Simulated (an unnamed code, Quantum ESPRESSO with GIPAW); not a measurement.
**Rb2ZrF6: NMR parameters from first principles**

Aim: the magnetic shielding tensor of every site in Rb2ZrF6 and the field gradients at its nuclei.

Calculated with Quantum ESPRESSO with GIPAW 8.0dev (patched build); DFT, PBEsol, plane-wave PAW (pslibrary 1.0.0 recipes), scalar-relativistic, GIPAW; a patched development version of the program.

## Step 1: The starting structure

It takes space group P-3m1 (No. 164, trigonal). Conventional cell: a = 6.160 Å, b = 6.160 Å, c = 4.820 Å, α = 90.00°, β = 90.00°, γ = 120.00°. Nearest to Zr lie 6 F at 2.02 Å. Nearest to Rb lie 12 F at 2.92 to 3.19 Å. Nearest to F lie 1 Zr at 2.02 Å and 4 Rb at 2.92 to 3.19 Å. Farther neighbours and most contacts between anions are not listed.

The cell is an entry of the Crystallography Open Database; it need not be the form that is stable at ambient conditions.

This structure had its atoms relaxed beforehand (DFT, PBEsol, plane-wave PAW (pslibrary 1.0.0 recipes), Quantum ESPRESSO with GIPAW), starting from the database entry, since shieldings follow bond lengths closely.

## Step 2: The SCF step

GIPAW is a response on top of the ground state, so the wavefunctions come first. Their errors pass straight into the induced current, hence the tight threshold. No empty states are asked for: the response is solved without them. The mesh has a spacing of 0.44 Å⁻¹ at most. The PAW files were made with ld1.x from the pslibrary 1.0.0 recipes, with GIPAW reconstruction switched on (the recipe of F slightly mended, as the packaged one fails to give a sound file).

The input, scf.in:

```
&control
  calculation = 'scf'
  prefix = 'x'
  outdir = './tmp/'
  pseudo_dir = './'
/
&system
  ibrav = 0
  nat = 9
  ntyp = 3
  ecutwfc = 55
  ecutrho = 330
  nbnd = 36
/
&electrons
  conv_thr = 1.0d-10
  mixing_beta = 0.7
  electron_maxstep = 100
/
ATOMIC_SPECIES
  Zr 91.224 Zr.pbesol-spn-kjpaw_psl.1.0.0-gipaw.UPF
  Rb 85.468 Rb.pbesol-spn-kjpaw_psl.1.0.0-gipaw.UPF
  F 18.998 F.pbesol-n-kjpaw_psl.1.0.0-gipaw.UPF
CELL_PARAMETERS angstrom
  6.16000000 0.00000000 0.00000000
  -3.08000000 5.33471649 0.00000000
  0.00000000 0.00000000 4.82000000
ATOMIC_POSITIONS crystal
  Zr 0.00000000 -0.00000000 0.00000000
  Rb 0.66666667 0.33333333 0.30653524
  Rb 0.33333333 0.66666667 0.69346476
  F 0.84194435 0.68388869 0.77114222
  F 0.31611131 0.15805565 0.77114222
  F 0.84194435 0.15805565 0.77114222
  F 0.68388869 0.84194435 0.22885778
  F 0.15805565 0.31611131 0.22885778
  F 0.15805565 0.84194435 0.22885778
K_POINTS automatic
  3 3 3 0 0 0
```

Started as:

```
> mpirun -np 4 pw.x -nk 4 -in scf.in > scf.out
```

The log of the run:

```text
using ibrav=0 with symmetry is DISCOURAGED, use correct ibrav instead

     bravais-lattice index     =            0
     lattice parameter (alat)  =      11.6407  a.u.
     unit-cell volume          =    1068.8966 (a.u.)^3
     number of atoms/cell      =            9
     number of atomic types    =            3
     number of electrons       =        72.00
     number of Kohn-Sham states=           36
     kinetic-energy cutoff     =      55.0000  Ry
     charge density cutoff     =     330.0000  Ry
     scf convergence threshold =      1.0E-10
     mixing beta               =       0.7000
     number of iterations used =            8  plain     mixing
     Exchange-correlation= SLA-PW-PSX-PSC
                           (   1   4  10   8   0   0   0)
[...]
Zr               12.00    91.22400     Zr( 1.00)
     Rb                9.00    85.46800     Rb( 1.00)
     F                 7.00    18.99800     F ( 1.00)

     12 Sym. Ops., with inversion, found
[...]
number of k points=     7
[...]
Dense  grid:   108215 G-vectors     FFT dimensions: (  72,  72,  54)

     Smooth grid:    58819 G-vectors     FFT dimensions: (  60,  60,  45)

     Check: negative core charge=   -0.000003

     Initial potential from superposition of free atoms

     starting charge      71.9538, renormalised to      72.0000
     Starting wfcs are   53 randomized atomic wfcs

     Self-consistent Calculation

     iteration #  1     ecut=    55.00 Ry     beta= 0.70
     Davidson diagonalization with overlap
     ethr =  1.00E-02,  avg # of iterations =  1.1

     total energy              =   -1128.66249242 Ry
     estimated scf accuracy    <       1.26687715 Ry

     iteration #  2     ecut=    55.00 Ry     beta= 0.70
     Davidson diagonalization with overlap
     ethr =  1.76E-03,  avg # of iterations =  5.0

     total energy              =   -1128.80743699 Ry
     estimated scf accuracy    <       2.51516438 Ry

     iteration #  3     ecut=    55.00 Ry     beta= 0.70
     Davidson diagonalization with overlap
     ethr =  1.76E-03,  avg # of iterations =  4.0

     total energy              =   -1129.31016612 Ry
     estimated scf accuracy    <       0.02653480 Ry

[...]
total energy              =   -1129.31562126 Ry
[...]
iteration # 10     ecut=    55.00 Ry     beta= 0.70
     Davidson diagonalization with overlap
     ethr =  5.19E-12,  avg # of iterations =  2.7

     total energy              =   -1129.31562126 Ry
     estimated scf accuracy    <          1.5E-10 Ry

     iteration # 11     ecut=    55.00 Ry     beta= 0.70
     Davidson diagonalization with overlap
     ethr =  2.04E-13,  avg # of iterations =  5.0

     End of self-consistent calculation
     [one-electron energies left out]

!    total energy              =   -1129.31562126 Ry
     total all-electron energy =    -20307.532165 Ry
     estimated scf accuracy    <          5.4E-11 Ry

     The total energy is the sum of the following terms:
     one-electron contribution =    -232.64381648 Ry
     hartree contribution      =     155.31869179 Ry
     xc contribution           =    -113.12369576 Ry
     ewald contribution        =    -311.65590415 Ry
     one-center paw contrib.   =    -627.21089666 Ry

     convergence has been achieved in  11 iterations
[...]
JOB DONE.
```

It took 32 s on 4 MPI ranks of Arm Neoverse V1, shared host; peak memory 0.92 GiB.

It converged in 11 cycles to an estimated accuracy of 5e-11 Ry, on 7 irreducible k-points.

## Step 3: GIPAW: job nmr

The job finds the current that a weak uniform field induces (applied as a long wave, q_gipaw) and the field that this current makes at each nucleus. On atoms with p or d valence electrons much of the paramagnetic part arises close to the nucleus, where the PAW partial waves rebuild the true states. pawproj makes the reconstruction use the PAW data sets' own projectors.

The input, nmr.in:

```
&inputgipaw
  job = 'nmr'
  prefix = 'x'
  tmp_dir = './tmp/'
  restart_mode = 'from_scratch'
  verbosity = 'low'
  q_gipaw = 0.01
  spline_ps = .true.
  conv_threshold = 1.0d-11
  use_nmr_macroscopic_shape = .false.
  pawproj(1) = .true.
  pawproj(2) = .true.
  pawproj(3) = .true.
/
```

Started as:

```
> mpirun -np 4 gipaw.x -in nmr.in > nmr.out
```

The log of the run:

```text
[banner, memory and clock lines left out]
[a note of our patched build left out]

     Parallelizing q-star over 1 images

     IMPORTANT: XC functional enforced from input :
     Exchange-correlation= PBESOL
                           (   1   4  10   8   0   0   0)
     Any further DFT definition will be discarded
     Please, verify this is what you really want

     Check: negative core charge=   -0.000003
[...]
projs nearly linearly dependent: l=0  n1,n2= 1, 2  s=  0.99376748
[...]
projs nearly linearly dependent: l=0  n1,n2= 1, 2  s=  0.99580793
[...]
WARNING: some symmetry operations do not permute x, y and z, so the susceptibility and the shape term are
     wrong: all shieldings move alike (in wurtzite BN nosym gave 13 and 6 ppm more at 3 and 6 points an axis).
     Run pw.x with nosym, and raise the mesh until the susceptibility stays

     alpha_pv=     91.3273 eV

     spline_ps is .false., expect some extrapolation errors

     q-space interpolation up to    66.00 Rydberg

     GIPAW job: nmr
     NMR macroscopic correction: no
[...]
Computing the magnetic susceptibility     isolve=0    ethr=  0.1000E-10
     Starting from scratch
     k-point #    1 of     7      pool #  1    cpu time:       1.8
[...]
End of magnetic susceptibility calculation

     f-sum rule (1st term):
           -68.1029         -0.0000          0.0000
            -0.0000        -68.1029          0.0000
             0.0000          0.0000        -68.1012

     f-sum rule (2nd term):
            -2.2809         -0.0000          0.0000
            -0.0000         -2.2809         -0.0000
             0.0000         -0.0000         -2.2827

     f-sum rule (should be   -70.3668):
           -70.3838         -0.0000          0.0000
            -0.0000        -70.3838          0.0000
             0.0000          0.0000        -70.3839

[... susceptibilities left out ...]
     Contributions to the NMR chemical shifts: -------------------------------

     Macroscopic shape contribution in ppm:                    0.00
             0.0000          0.0000          0.0000
             0.0000          0.0000          0.0000
             0.0000          0.0000          0.0000

     Core contribution in ppm:

     Atom  1  Zr  pos: (  0.000000  0.000000  0.000000)  core sigma:        3666.73
     Atom  2  Rb  pos: (  0.500000  0.288675  0.239854)  core sigma:        3326.77
     Atom  3  Rb  pos: ( -0.000000  0.577350  0.542614)  core sigma:        3326.77
     Atom  4  F   pos: (  0.500000  0.592265  0.603394)  core sigma:         305.83
     Atom  5  F   pos: (  0.237083  0.136880  0.603394)  core sigma:         305.83
     Atom  6  F   pos: (  0.762917  0.136880  0.603394)  core sigma:         305.83
     Atom  7  F   pos: (  0.262917  0.729145  0.179074)  core sigma:         305.83
     Atom  8  F   pos: ( -0.000000  0.273760  0.179074)  core sigma:         305.83
     Atom  9  F   pos: ( -0.262917  0.729145  0.179074)  core sigma:         305.83

     Bare contribution in ppm:

     Atom  1  Zr  pos: (  0.000000  0.000000  0.000000)  bare sigma:         -17.08
[...]
Atom  2  Rb  pos: (  0.500000  0.288675  0.239854)  bare sigma:         113.67
[...]
Atom  3  Rb  pos: ( -0.000000  0.577350  0.542614)  bare sigma:         113.67
[...]
Atom  4  F   pos: (  0.500000  0.592265  0.603394)  bare sigma:          55.39
[...]
Atom  5  F   pos: (  0.237083  0.136880  0.603394)  bare sigma:          55.39
[...]
Atom  6  F   pos: (  0.762917  0.136880  0.603394)  bare sigma:          55.39
[...]
Atom  7  F   pos: (  0.262917  0.729145  0.179074)  bare sigma:          55.39
[...]
Atom  8  F   pos: ( -0.000000  0.273760  0.179074)  bare sigma:          55.39
[...]
Atom  9  F   pos: ( -0.262917  0.729145  0.179074)  bare sigma:          55.39
[...]
Diamagnetic contribution in ppm:

     Atom  1  Zr  pos: (  0.000000  0.000000  0.000000)  dia sigma:         -27.57
[...]
Atom  2  Rb  pos: (  0.500000  0.288675  0.239854)  dia sigma:         -15.98
[...]
Atom  3  Rb  pos: ( -0.000000  0.577350  0.542614)  dia sigma:         -15.98
[...]
Atom  4  F   pos: (  0.500000  0.592265  0.603394)  dia sigma:          42.99
[...]
Atom  5  F   pos: (  0.237083  0.136880  0.603394)  dia sigma:          42.99
[...]
Atom  6  F   pos: (  0.762917  0.136880  0.603394)  dia sigma:          42.99
[...]
Atom  7  F   pos: (  0.262917  0.729145  0.179074)  dia sigma:          42.99
[...]
Atom  8  F   pos: ( -0.000000  0.273760  0.179074)  dia sigma:          42.99
[...]
Atom  9  F   pos: ( -0.262917  0.729145  0.179074)  dia sigma:          42.99
[...]
Paramagnetic contribution in ppm:

     Atom  1  Zr  pos: (  0.000000  0.000000  0.000000)  para sigma:       -2801.30
[...]
Atom  2  Rb  pos: (  0.500000  0.288675  0.239854)  para sigma:        -937.83
[...]
Atom  3  Rb  pos: ( -0.000000  0.577350  0.542614)  para sigma:        -937.83
[...]
Atom  4  F   pos: (  0.500000  0.592265  0.603394)  para sigma:          16.21
[...]
Atom  5  F   pos: (  0.237083  0.136880  0.603394)  para sigma:          16.21
[...]
Atom  6  F   pos: (  0.762917  0.136880  0.603394)  para sigma:          16.21
[...]
Atom  7  F   pos: (  0.262917  0.729145  0.179074)  para sigma:          16.21
[...]
Atom  8  F   pos: ( -0.000000  0.273760  0.179074)  para sigma:          16.21
[...]
Atom  9  F   pos: ( -0.262917  0.729145  0.179074)  para sigma:          16.21
[...]
Paramagnetic US occ-occ contribution in ppm:

     Atom  1  Zr  pos: (  0.000000  0.000000  0.000000)  para_oo sigma:         -23.38
[...]
Atom  2  Rb  pos: (  0.500000  0.288675  0.239854)  para_oo sigma:          -2.23
[...]
Atom  3  Rb  pos: ( -0.000000  0.577350  0.542614)  para_oo sigma:          -2.23
[...]
Atom  4  F   pos: (  0.500000  0.592265  0.603394)  para_oo sigma:           0.89
[...]
Atom  5  F   pos: (  0.237083  0.136880  0.603394)  para_oo sigma:           0.89
[...]
Atom  6  F   pos: (  0.762917  0.136880  0.603394)  para_oo sigma:           0.89
[...]
Atom  7  F   pos: (  0.262917  0.729145  0.179074)  para_oo sigma:           0.89
[...]
Atom  8  F   pos: ( -0.000000  0.273760  0.179074)  para_oo sigma:           0.89
[...]
Atom  9  F   pos: ( -0.262917  0.729145  0.179074)  para_oo sigma:           0.89
[...]
Paramagnetic US L_R Q_R contribution in ppm:

     Atom  1  Zr  pos: (  0.000000  0.000000  0.000000)  para_lq sigma:         951.97
[...]
Atom  2  Rb  pos: (  0.500000  0.288675  0.239854)  para_lq sigma:         720.92
[...]
Atom  3  Rb  pos: ( -0.000000  0.577350  0.542614)  para_lq sigma:         720.92
[...]
Atom  4  F   pos: (  0.500000  0.592265  0.603394)  para_lq sigma:        -311.66
[...]
Atom  5  F   pos: (  0.237083  0.136880  0.603394)  para_lq sigma:        -311.66
[...]
Atom  6  F   pos: (  0.762917  0.136880  0.603394)  para_lq sigma:        -311.66
[...]
Atom  7  F   pos: (  0.262917  0.729145  0.179074)  para_lq sigma:        -311.66
[...]
Atom  8  F   pos: ( -0.000000  0.273760  0.179074)  para_lq sigma:        -311.66
[...]
Atom  9  F   pos: ( -0.262917  0.729145  0.179074)  para_lq sigma:        -311.66
[...]
Total NMR chemical shifts in ppm: ---------------------------------------
     (adopting the Simpson convention for anisotropy and asymmetry)-----------

     Atom  1  Zr  pos: (  0.000000  0.000000  0.000000)  Total sigma:        1749.37
          1778.6337         -0.0000          0.0000
            -0.0000       1778.6337         -0.0000
            -0.0000         -0.0000       1690.8517

     Zr      1    anisotropy:    -87.78    eta:    0.0000
[...]
Atom  2  Rb  pos: (  0.500000  0.288675  0.239854)  Total sigma:        3205.32
          3206.5180          0.0000          0.0000
             0.0000       3206.5180         -0.0000
            -0.0000          0.0000       3202.9182

     Rb      2    anisotropy:     -3.60    eta:    0.0000
[...]
Atom  3  Rb  pos: ( -0.000000  0.577350  0.542614)  Total sigma:        3205.32
[... its tensor is left out ...]
     Atom  4  F   pos: (  0.500000  0.592265  0.603394)  Total sigma:         109.65
            -0.9207         -0.0000         -0.0000
            -0.0000        219.1864        145.2371
            -0.0000        150.8488        110.6975

     F       4    anisotropy:    319.43    eta:    0.0385
[...]
Atom  5  F   pos: (  0.237083  0.136880  0.603394)  Total sigma:         109.65
[... its tensor is left out ...]
     Atom  6  F   pos: (  0.762917  0.136880  0.603394)  Total sigma:         109.65
[... its tensor is left out ...]
     Atom  7  F   pos: (  0.262917  0.729145  0.179074)  Total sigma:         109.65
[... its tensor is left out ...]
     Atom  8  F   pos: ( -0.000000  0.273760  0.179074)  Total sigma:         109.65
[... its tensor is left out ...]
     Atom  9  F   pos: ( -0.262917  0.729145  0.179074)  Total sigma:         109.65
[... its tensor is left out ...]
```

Wall time 4.7 min (4 MPI ranks); peak memory 0.6 GiB; 19 min of CPU time.

The f-sum rule is met to 0.017 of 70.4 (0.02 %). Converged shieldings require that this miss be small, but a small miss does not prove them. gipaw.x warns that with these symmetry operations the susceptibility and the shape term are unreliable; the other terms are not touched.

From the symmetric part of each tensor, with principal values σ11 ≤ σ22 ≤ σ33: σ_iso is their mean, the span is σ33 − σ11 and the skew 3(σ_iso − σ22)/span. (gipaw.x prints an anisotropy in another convention.)

| site | atom no. | atoms in cell | σ_iso (ppm) | span (ppm) | skew |
| --- | --- | --- | --- | --- | --- |
| Zr | 1 | 1 | 1749 | 88 | -1.00 |
| Rb | 2 | 2 | 3205 | 4 | -1.00 |
| F | 4 | 6 | 109.7 | 323.5 | 0.95 |

The macroscopic shape term is switched off. For a spherical sample the valence susceptibility of this run would add about 6 ppm to every site, a rough estimate, since the susceptibility converges slowly and lacks part of the PAW terms, above all in hexagonal and trigonal cells. Differences within the crystal don't depend on it, but shieldings of different compounds can't be compared to better than a few ppm without it.

An axis of order three or more runs through Zr and Rb, so two principal values coincide and the skew is ±1. In this run the largest span is that of F (site symmetry m), with principal values -0.9, 7.3 and 322.6 ppm. On F the most shielded direction lies along its short bond to Zr: a field along the bond can't mix the bonding orbital with those across it, so the paramagnetic term is smallest there.

How the isotropic values are made up (ppm). The core part is that of the free atom's core; bare is the current of the smooth valence states; the last two are what the PAW spheres add to the diamagnetic and the paramagnetic current:

| site | core | bare | reconstruction, dia | reconstruction, para |
| --- | --- | --- | --- | --- |
| Zr | 3666.7 | -17.1 | -27.6 | -1872.7 |
| Rb | 3326.8 | 113.7 | -16.0 | -219.1 |
| F | 305.8 | 55.4 | 43.0 | -294.6 |

(Part 1 of 2 ends here.)

[Banner, clock, file and message-heading lines were taken out of the pw.x and gipaw.x logs.]

[Logs are printed without paths, hosts, clocks, repeated set-up lines and the standing remarks that a program may print on its own settings, such as how far it seeks lower states.]

[Hosts, paths, dates, database ids (printed as entryN), source tags and the programs' standing remarks are cut or masked in the printed files.]

[Where no reference line passes its bar on scatter, no shift is given, so a measured shift of this compound may stand uncompared.]
